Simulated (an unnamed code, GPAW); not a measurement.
# Polarisability and absorbance of two-dimensional SnPbO2 (model structure)

A sheet has no bulk dielectric constant, so the results for SnPbO2 (model structure) are given per area. The cell was made here by substitution or stacking, whether or not such a phase is known. The cell is first relaxed with the unnamed code.

Main program and level: GPAW 26.7.0; DFT, PBE, plane-wave PAW (GPAW data sets), scalar-relativistic, RPA, optical limit.

### Step 1. The starting structure

The cell holds 4 atoms: 1 Pb, 1 Sn and 2 O. Its edges and angles: a = 3.931 Å, b = 3.931 Å, c = 28.527 Å, α = 90.0°, β = 90.0°, γ = 90.0°. The Sn of the upper face replaced by Pb in a single layer of SnO. Vacuum lies along c. The height across the vacuum is the one that the program set for its solve, not the one typed.

### Step 2. Relaxation

The structure was built or cut out here, so it is relaxed before any spectrum is computed.

This step: DFT, PBE, plane-wave PAW, default files, scalar-relativistic, relaxation (unnamed code).

input.yaml reads:

```yaml
crystal:
  lattice:
    - [3.9306875425, 0.0, 0.0]
    - [-0.00126937, 3.9306873375, 0.0]
    - [0.0, 0.0, 18.32770384]
  atoms:
    - { symbol: Pb, position: [0.5, 0.5, 0.5644781] }
    - { symbol: Sn, position: [0.0, 0.0, 0.4355219] }
    - { symbol: O, position: [0.498491, 0.001509, 0.5] }
    - { symbol: O, position: [0.998491, 0.501509, 0.5] }
  periodic: [true, true, false]
kpoints:
  mp_grid: { grid: [6, 6, 1] }
scf:
  occupations: { method: fermi_dirac, width: 0.05 }
hamiltonian:
  xc: pbe
output:
  forces: true
  stress: true
relax:
  f_tol: 0.02
  max_steps: 50
  cell: {}
```

Started as:

```console
$ dft run input.yaml --threads 1 --pin off --max-ram 4096MiB --backend cpu --events-out ev --progress --plain --runs-dir out
```

Numbers of over 12 decimals in the logs are rounded to 6 here.

The program printed:

```text
Warning: crystal.periodic: the lattice vector that does not repeat stood 0.000° off the slab's normal, 18.328 Å along it as the deck builds it. The run solves the slab on a vector along the normal, 28.527 Å long, with every atom where it was (on the deck's vector they left 15.96 Å outside them, and the widest stretch free of ions among them is 1.18 Å). A fractional position that the run reports is one of the run's ce [...]
crystal.periodic: the lattice vector that does not repeat stood 0.000° off the slab's normal, 18.328 Å along it as the deck builds it. The run solves the slab on a vector along the normal, 28.527 Å long, with every atom where it was (on the deck's vector they left 15.96 Å outside them, and the widest stretch free of ions among them is 1.18 Å). A fractional position that the run reports is one of the run's cell, which [...]
Engine: dft, aarch64-unknown-linux-gnu
Pseudopotentials: kind: paw
Pseudopotential: Pb, paw, valence charge 14, recommended cutoff 420 eV (normal), Pb.paw
Pseudopotential: Sn, paw, valence charge 14, recommended cutoff 420 eV (normal), Sn.paw
Pseudopotential: O, paw, valence charge 6, recommended cutoff 420 eV (normal), O.paw
Functional definition: PBE
  parameter kappa = 0.804
  parameter beta = 0.066725
  exchange = pbe_x(kappa = kappa, mu = beta*pi^2/3)
  correlation = pbe_c(beta = beta)
Crystal: 4 atoms, lattice volume = 440.750 Å³
Basis set: ecut = 420 eV, 8655 PW (Γ), exchange–correlation on 54×54×384 points (8 copies of the dense FFT grid, shifted against one another)
Bands: 24, of which v1, the nominal top of the filled ones, is band 20 counted from 1 (19 counted from 0)
Symmetry: 2 space group operations
Space group: Cm (ITA 8), of the structure as read, at distance tolerance 7.6e-5 Å
k-points: 13 of 36 (time reversal used)
Non-local potential: Pb, projectors of the file, l = 0: 2, l = 1: 2, l = 2: 2, l = 3: 2
Non-local potential: Sn, projectors of the file, l = 0: 2, l = 1: 2, l = 2: 2, l = 3: 2
Non-local potential: O, projectors of the file, l = 0: 2, l = 1: 2, l = 2: 1
PAW form: soft (Blöchl's): semilocal exchange-correlation on the pseudo side does not see the compensation charge
PAW one-centre angular grid: Pb, 590 points (default); XC on 64 Gauss nodes
PAW one-centre angular grid: Sn, 590 points (default); XC on 64 Gauss nodes
PAW one-centre angular grid: O, 110 points (default); XC on 64 Gauss nodes
Initial density: superposition of atomic densities (neutral atoms: chi_scale 0, normalization atom), corrected by the library's trained network
Initial wavefunctions: pseudopotential atomic-orbital guess
Functional: x = pbe(κ = 0.804, μ = 0.219515), c = pbe(β = 0.066725)
SCF iter   1: F=—  HF=-19065.101766 eV  |F-HF|=—  |Δ(HF+E_count)|=         —  Δρ=1.30e-3  dr2=2.29e-2  ethr=1.77e-3  ⟨swp⟩=10.2  Hψ=1917  notcnv=0
preconditioner: auto → Resta (q_TF=auto, 1.829 Å⁻¹)  ε∞=1.5  [insulator: Δε(μ)=2.646 eV  Ē_g=16.034 eV  σ=0.050 eV  W_gap=1.00  n_scr=52 (ndim 8)  ℏωp=11.2 eV  f_vac=0.779  D(μ)=0.00/eV (n_scr^D=0)  ε∞_Penn≈1.5  vacuum switching on, ρ_ref=1.9e-2 e/Å³]
SCF iter   2: F=—  HF=-19065.104551 eV  |F-HF|=—  |Δ(HF+E_count)|=   2.79e-3  Δρ=1.59e-3  dr2=1.54e-2  ethr=5.72e-5  ⟨swp⟩=3.5  Hψ=835  notcnv=0
SCF iter   3: F=—  HF=-19065.101935 eV  |F-HF|=—  |Δ(HF+E_count)|=   2.62e-3  Δρ=3.89e-4  dr2=6.34e-4  ethr=3.85e-5  ⟨swp⟩=2.8  Hψ=525  notcnv=0
SCF iter   4: F=—  HF=-19065.102948 eV  |F-HF|=—  |Δ(HF+E_count)|=   1.01e-3  Δρ=1.36e-4  dr2=1.51e-4  ethr=1.59e-6  ⟨swp⟩=3.1  Hψ=725  notcnv=0
SCF iter   5: F=—  HF=-19065.103123 eV  |F-HF|=—  |Δ(HF+E_count)|=   1.75e-4  Δρ=7.09e-5  dr2=3.58e-5  ethr=3.79e-7  ⟨swp⟩=3.2  Hψ=653  notcnv=0
SCF iter   6: F=—  HF=-19065.103277 eV  |F-HF|=—  |Δ(HF+E_count)|=   1.54e-4  Δρ=2.36e-5  dr2=3.68e-6  ethr=8.95e-8  ⟨swp⟩=3.3  Hψ=676  notcnv=0
SCF iter   7: F=—  HF=-19065.103280 eV  |F-HF|=—  |Δ(HF+E_count)|=   3.47e-6  Δρ=9.47e-6  dr2=4.24e-7  ethr=9.19e-9  ⟨swp⟩=2.6  Hψ=573  notcnv=0
SCF iter   8: F=-19065.103281 eV  HF=-19065.103281 eV  |F-HF|=1.83e-8  |Δ(HF+E_count)|=   3.44e-7  Δρ=1.61e-6  dr2=1.06e-8  ethr=2.50e-10  ⟨swp⟩=7.2  Hψ=1547  notcnv=0
SCF 1 converged in 8 iterations: F = -19065.103281 eV  dr2 = 1.06e-8
  greatest PAW one-centre occupation: 0.993 electrons in one spin orbital (limit 2), on the Sn atom at site 1 (counted from 0), in its partial waves of l = 2
relax step   1: F+E_penalty+E_count = -19065.10328079 eV  Δ(F+E_penalty+E_count) = +0.000e0 eV  max|allowed force component| = 8.983e-1 eV/Å  Δτ_max = 0.0000 Å  P = +0.665 N/m  Ω = 440.750 Å³  fix = [c, alpha, beta]  reactions: c +0.000 N/m; alpha +0.000, beta +0.000 N/m/rad  (8 SCF iters, dr2 threshold 1.00e-7 eV, accepted)
Crystal: 4 atoms, lattice volume = 441.948 Å³
Basis set: ecut = 420 eV, 8703 PW (Γ), exchange–correlation on 54×54×384 points (8 copies of the dense FFT grid, shifted against one another)
Initial density: handed on by an earlier stage of this run
Initial wavefunctions: those handed on with the density
iter 1 solved again at ethr=4.42e-4 eV; its pass at ethr=3.10e-3 eV (dr2=1.77e-1 eV) is discarded
SCF iter   1: F=—  HF=-19065.163319 eV  |F-HF|=—  |Δ(HF+E_count)|=         —  Δρ=2.31e-3  dr2=1.85e-1  ethr=4.42e-4  ⟨swp⟩=1.9  Hψ=2371  notcnv=0
preconditioner: auto → Resta (q_TF=auto, 1.828 Å⁻¹)  ε∞=1.5  [insulator: Δε(μ)=2.642 eV  Ē_g=16.006 eV  σ=0.050 eV  W_gap=1.00  n_scr=52 (ndim 8)  ℏωp=11.2 eV  f_vac=0.773  D(μ)=0.00/eV (n_scr^D=0)  ε∞_Penn≈1.5  vacuum switching on, ρ_ref=1.9e-2 e/Å³]
SCF iter   2: F=—  HF=-19065.148387 eV  |F-HF|=—  |Δ(HF+E_count)|=   1.49e-2  Δρ=2.42e-3  dr2=1.36e-1  ethr=4.42e-4  ⟨swp⟩=4.5  Hψ=868  notcnv=0  defer=1
SCF iter   3: F=—  HF=-19065.125442 eV  |F-HF|=—  |Δ(HF+E_count)|=   2.29e-2  Δρ=8.20e-4  dr2=2.77e-3  ethr=3.40e-4  ⟨swp⟩=3.5  Hψ=631  notcnv=0
SCF iter   4: F=—  HF=-19065.124969 eV  |F-HF|=—  |Δ(HF+E_count)|=   4.72e-4  Δρ=6.04e-4  dr2=1.47e-3  ethr=6.92e-6  ⟨swp⟩=3.3  Hψ=693  notcnv=0
SCF iter   5: F=—  HF=-19065.124793 eV  |F-HF|=—  |Δ(HF+E_count)|=   1.76e-4  Δρ=1.74e-4  dr2=1.02e-4  ethr=3.68e-6  ⟨swp⟩=2.3  Hψ=460  notcnv=0
SCF iter   6: F=—  HF=-19065.124966 eV  |F-HF|=—  |Δ(HF+E_count)|=   1.73e-4  Δρ=6.19e-5  dr2=1.63e-5  ethr=2.54e-7  ⟨swp⟩=3.1  Hψ=649  notcnv=0
SCF iter   7: F=—  HF=-19065.124962 eV  |F-HF|=—  |Δ(HF+E_count)|=   3.85e-6  Δρ=2.11e-5  dr2=1.70e-6  ethr=4.08e-8  ⟨swp⟩=3.2  Hψ=721  notcnv=0
SCF iter   8: F=-19065.124962 eV  HF=-19065.124962 eV  |F-HF|=5.72e-8  |Δ(HF+E_count)|=   1.72e-7  Δρ=3.09e-6  dr2=7.52e-8  ethr=1.00e-9  ⟨swp⟩=7.3  Hψ=1516  notcnv=0
SCF 2 converged in 8 iterations: F = -19065.124962 eV  dr2 = 7.52e-8
relax step   2: F+E_penalty+E_count = -19065.12496218 eV  Δ(F+E_penalty+E_count) = -2.168e-2 eV  max|allowed force component| = 6.277e-1 eV/Å  Δτ_max = 0.0684 Å  P = -0.253 N/m  Ω = 441.948 Å³  energy of the carried Pulay correction = -4.642e-4 eV  fix = [c, alpha, beta]  reactions: c -0.000 N/m; alpha -0.000, beta +0.000 N/m/rad  (8 SCF iters, dr2 threshold 4.00e-7 eV, accepted)
Crystal: 4 atoms, lattice volume = 443.894 Å³
Basis set: ecut = 420 eV, 8759 PW (Γ), exchange–correlation on 54×54×384 points (8 copies of the dense FFT grid, shifted against one another)
iter 1 solved again at ethr=5.40e-5 eV; its pass at ethr=3.10e-3 eV (dr2=2.16e-2 eV) is discarded
SCF iter   1: F=—  HF=-19065.145102 eV  |F-HF|=—  |Δ(HF+E_count)|=         —  Δρ=1.01e-3  dr2=2.25e-2  ethr=5.40e-5  ⟨swp⟩=2.2  Hψ=2060  notcnv=0
preconditioner: auto → Resta (q_TF=auto, 1.827 Å⁻¹)  ε∞=1.5  [insulator: Δε(μ)=2.297 eV  Ē_g=16.021 eV  σ=0.050 eV  W_gap=1.00  n_scr=52 (ndim 8)  ℏωp=11.1 eV  f_vac=0.775  D(μ)=0.00/eV (n_scr^D=0)  ε∞_Penn≈1.5  vacuum switching on, ρ_ref=1.9e-2 e/Å³]
SCF iter   2: F=—  HF=-19065.142761 eV  |F-HF|=—  |Δ(HF+E_count)|=   2.34e-3  Δρ=9.76e-4  dr2=1.43e-2  ethr=5.40e-5  ⟨swp⟩=3.8  Hψ=712  notcnv=0
SCF iter   3: F=—  HF=-19065.140167 eV  |F-HF|=—  |Δ(HF+E_count)|=   2.59e-3  Δρ=3.68e-4  dr2=4.06e-4  ethr=3.57e-5  ⟨swp⟩=2.6  Hψ=533  notcnv=0
SCF iter   4: F=—  HF=-19065.140240 eV  |F-HF|=—  |Δ(HF+E_count)|=   7.32e-5  Δρ=2.30e-4  dr2=2.73e-4  ethr=1.02e-6  ⟨swp⟩=2.6  Hψ=676  notcnv=0
SCF iter   5: F=—  HF=-19065.140347 eV  |F-HF|=—  |Δ(HF+E_count)|=   1.07e-4  Δρ=8.18e-5  dr2=2.59e-5  ethr=6.82e-7  ⟨swp⟩=2.8  Hψ=475  notcnv=0
SCF iter   6: F=—  HF=-19065.140349 eV  |F-HF|=—  |Δ(HF+E_count)|=   1.82e-6  Δρ=4.33e-5  dr2=1.47e-5  ethr=6.47e-8  ⟨swp⟩=3.0  Hψ=646  notcnv=0
SCF iter   7: F=—  HF=-19065.140346 eV  |F-HF|=—  |Δ(HF+E_count)|=   2.25e-6  Δρ=1.61e-5  dr2=2.02e-6  ethr=3.68e-8  ⟨swp⟩=2.4  Hψ=518  notcnv=0
SCF iter   8: F=-19065.140346 eV  HF=-19065.140346 eV  |F-HF|=5.50e-8  |Δ(HF+E_count)|=   2.24e-7  Δρ=2.89e-6  dr2=7.16e-8  ethr=1.00e-9  ⟨swp⟩=5.2  Hψ=1724  notcnv=0
SCF 3 converged in 8 iterations: F = -19065.140346 eV  dr2 = 7.16e-8
relax step   3: F+E_penalty+E_count = -19065.14034610 eV  Δ(F+E_penalty+E_count) = -1.538e-2 eV  max|allowed force component| = 9.291e-2 eV/Å  Δτ_max = 0.0366 Å  P = +0.038 N/m  Ω = 443.894 Å³  energy of the carried Pulay correction = -1.215e-3 eV  fix = [c, alpha, beta]  reactions: c +0.000 N/m; alpha +0.000, beta -0.000 N/m/rad  (8 SCF iters, dr2 threshold 4.00e-7 eV, accepted)
[...]
relax step   4: F+E_penalty+E_count = -19065.14086664 eV  Δ(F+E_penalty+E_count) = -5.205e-4 eV  max|allowed force component| = 6.490e-2 eV/Å  Δτ_max = 0.0098 Å  P = -0.031 N/m  Ω = 443.079 Å³  energy of the carried Pulay correction = -9.011e-4 eV  fix = [c, alpha, beta]  reactions: c -0.000 N/m; alpha -0.000, beta +0.000 N/m/rad  (5 SCF iters, dr2 threshold 4.00e-7 eV, accepted)
[...]
relax step   5: F+E_penalty+E_count = -19065.14096375 eV  Δ(F+E_penalty+E_count) = -9.711e-5 eV  max|allowed force component| = 1.133e-3 eV/Å  Δτ_max = 0.0045 Å  P = -0.003 N/m  Ω = 443.376 Å³  energy of the carried Pulay correction = -1.016e-3 eV  fix = [c, alpha, beta]  reactions: c -0.000 N/m; alpha -0.000, beta +0.000 N/m/rad  (5 SCF iters, dr2 threshold 2.63e-7 eV, accepted)
Initial wavefunctions: pseudopotential atomic-orbital guess (no wavefunctions were taken with the density)
iter 1 solved again at ethr=5.81e-7 eV; its pass at ethr=3.10e-3 eV (dr2=2.32e-4 eV) is discarded
SCF iter   1: F=—  HF=-19065.141313 eV  |F-HF|=—  |Δ(HF+E_count)|=         —  Δρ=2.83e-5  dr2=3.71e-7  ethr=5.81e-7  ⟨swp⟩=5.3  Hψ=3256  notcnv=0
eigensolver tolerance schedule: the retry pair's looser diagonalisation over-reported the residual by 625.39 of it (diagonalisation noise at 0.13 of the residual, at the tolerance the schedule requests for it); recorded, not acted on — ethr = c·dr2/N_el stays at c = 1.0e-1
preconditioner: auto → Resta (q_TF=auto, 1.827 Å⁻¹)  ε∞=1.5  [insulator: Δε(μ)=2.416 eV  Ē_g=16.021 eV  σ=0.050 eV  W_gap=1.00  n_scr=52 (ndim 8)  ℏωp=11.2 eV  f_vac=0.775  D(μ)=0.00/eV (n_scr^D=0)  ε∞_Penn≈1.5  vacuum switching on, ρ_ref=1.9e-2 e/Å³]
SCF iter   2: F=—  HF=-19065.141833 eV  |F-HF|=—  |Δ(HF+E_count)|=   5.20e-4  Δρ=1.43e-5  dr2=2.23e-7  ethr=9.27e-10  ⟨swp⟩=3.8  Hψ=873  notcnv=0
SCF iter   3: F=—  HF=-19065.141940 eV  |F-HF|=—  |Δ(HF+E_count)|=   1.07e-4  Δρ=9.07e-6  dr2=7.02e-8  ethr=5.58e-10  ⟨swp⟩=2.9  Hψ=549  notcnv=0
SCF iter   4: F=—  HF=-19065.142029 eV  |F-HF|=—  |Δ(HF+E_count)|=   8.90e-5  Δρ=2.86e-6  dr2=4.35e-9  ethr=1.75e-10  ⟨swp⟩=3.5  Hψ=614  notcnv=0
SCF iter   5: F=—  HF=-19065.142048 eV  |F-HF|=—  |Δ(HF+E_count)|=   1.88e-5  Δρ=7.89e-7  dr2=7.33e-10  ethr=1.09e-11  ⟨swp⟩=3.8  Hψ=674  notcnv=0
SCF iter   6: F=—  HF=-19065.142051 eV  |F-HF|=—  |Δ(HF+E_count)|=   2.73e-6  Δρ=2.70e-7  dr2=2.25e-10  ethr=1.83e-12  ⟨swp⟩=3.6  Hψ=597  notcnv=0
SCF iter   7: F=-19065.142051 eV  HF=-19065.142051 eV  |F-HF|=1.85e-9  |Δ(HF+E_count)|=   3.25e-7  Δρ=3.57e-8  dr2=7.09e-12  ethr=1.00e-12  ⟨swp⟩=7.9  Hψ=2206  notcnv=0
SCF 6 converged in 7 iterations: F = -19065.142051 eV  dr2 = 7.09e-12
relax step   6: F+E_penalty+E_count = -19065.14205116 eV  Δ(F+E_penalty+E_count) = -1.087e-3 eV  max|allowed force component| = 1.516e-3 eV/Å  Δτ_max = 0.0000 Å  P = +0.012 N/m  Ω = 443.376 Å³  fix = [c, alpha, beta]  reactions: c +0.000 N/m; alpha +0.000, beta -0.000 N/m/rad  stress off target by 1.40e-2 N/m on what of the cell is left free  SCF on the basis re-selected at this cell (its energy is not comparable with the rows above)  (7 SCF iters)
basis re-selected at this cell: Δ(F+E_penalty+E_count) = -1.087e-3 eV, ΔP = +0.015 N/m vs the last step (what re-selecting the basis moved, of the pressure what is left beyond the Pulay correction that the steps carried, after the strain that the cell walked since its last selection, with what the two solves' SCF thresholds leave and, on support functions, any second-order correction that the steps lacked; it is no m [...]
SCF converged after 7 iterations
Free energy (F): -19065.142051 eV
Harris-Foulkes:  -19065.142051 eV  (|F-HF|=1.85e-9)
Internal energy: -19065.142051 eV  (E = F + TS)
E sigma→0 (E₀):  -19065.142051 eV
Fermi energy:    -3.629785 eV
--- Per-component energies (eV) ---
  E_band       = -670.736044
  E_kinetic    = 823.383540
  E_local      = -57488.855427  (includes V_loc(G=0)·N_el)
  E_nonlocal   = 414.706410
  E_hartree    = 28377.926916
  E_xc         = -749.992798
  E_vxc        = -415.301080  (∫ρ·V_xc dr)
  E_paw        = -14857.610709  (= ΣΔE_a)
  E_vpaw       = -760.527901  (= ΣTr[D̂ρ^β])
  E_aug_tail   = 0.004796  (compensation charges beyond the density's cutoff)
  E_ewald      = 24415.295221
  E_smearing   = -0.000000  (= −TS)
  E_closure    = 0.000000  (closes the sum)
  Σ components = -19065.142051   (vs F -19065.142051, Δ=0.00e0)
--- Forces (eV/Å), atoms counted from 1 ---
  atom   1  Pb     0.00032522    -0.00032511    -0.00041871
  atom   2  Sn    -0.00041197     0.00041184     0.00151619
  atom   3  O      0.00044376     0.00035698    -0.00054934
  atom   4  O     -0.00035684    -0.00044388    -0.00054934
  max |Σ_I F_I| component: 1.20e-6 eV/Å
--- 2D stress c σ (N/m, compression-positive) ---
        0.012415      -0.001624       0.000000
       -0.001624       0.012414      -0.000000
        0.000000      -0.000000       0.000000
  P = ½ c Tr σ = 0.0124 N/m
--- Relaxed structure (5 steps of the walk, 5 accepted, 1 SCFs on fresh bases) ---
  F+E_penalty+E_count = -19065.14205116 eV   max|allowed force component| = 1.516e-3 eV/Å   (the final SCF, on the basis selected at the relaxed cell)
  cell:  # Å, volume = 443.3759 Å³
    - [3.942380, 0.000736988, 0]
    - [-0.000536158, 3.942380, 0]
    - [0, 0, 28.526942]
  atoms:
    - { symbol: Pb, position: [0.499233, 0.500767, 0.363871] }
    - { symbol: Sn, position: [-0.000730823, 0.000730823, 0.280448] }
    - { symbol: O, position: [0.499231, 0.000751203, 0.320310] }
    - { symbol: O, position: [0.999249, 0.500769, 0.320310] }
```

Elapsed: 72 s, on 1 thread of Arm Neoverse V1, shared host; peak memory 0.53 GiB.

With the open boundary the program solves in a cell lengthened to 28.5 Å along the normal; volumes below are of that cell.

Relaxation path:

```csv
step,energy less that of the first step (eV),largest force component (eV/Å),volume (Å³)
1,0.0000,0.8983,440.75
2,-0.0217,0.6277,441.95
3,-0.0371,0.0929,443.89
4,-0.0376,0.0649,443.08
5,-0.0377,0.0011,443.38
6*,-0.0388,0.0015,443.38
```

Relaxation steps marked * repeat the geometry before them on a plane-wave basis chosen anew for their cell, so energy and pressure can jump there.

The run keeps the 2 symmetry operations that it works with, so distortions that break them were not tested.

```
cell as run  before  after  change
      a (Å)   3.931  3.942  +0.3 %
      b (Å)   3.931  3.942  +0.3 %
      γ (°)   90.02  90.00  -0.0 %
```

The atoms that moved most (Å, along periodic axes as changes of fractional coordinates times the final cell, across vacuum about the mean position):

| atom | dx | dy | dz | length |
| --- | --- | --- | --- | --- |
| Pb1 | -0.003 | 0.003 | 0.035 | 0.035 |
| O4 | 0.003 | -0.003 | -0.026 | 0.027 |
| O3 | 0.003 | -0.003 | -0.026 | 0.027 |
| Sn2 | -0.003 | 0.003 | 0.018 | 0.019 |

The relaxed structure:

```xyz
4
Lattice="3.9424 0.0007 0.0000 -0.0005 3.9424 0.0000 0.0000 0.0000 28.5269" Properties=species:S:1:pos:R:3
Pb    1.9679    1.9746   10.3801
Sn   -0.0029    0.0029    8.0003
O     1.9682    0.0033    9.1375
O     3.9391    1.9750    9.1375
```

The relaxation ends with a largest force component of 0.0015 eV/Å.

[end of part 1 of 2]

[Machine, clock and banner lines and Python warnings are left out of the logs.]

[Logs are printed without paths, hosts, clocks, repeated set-up lines and the standing remarks that a program may print on its own settings, such as how far it seeks lower states.]

[Hosts, paths, dates, database ids (printed as entryN), source tags and the programs' standing remarks are cut or masked in the printed files.]
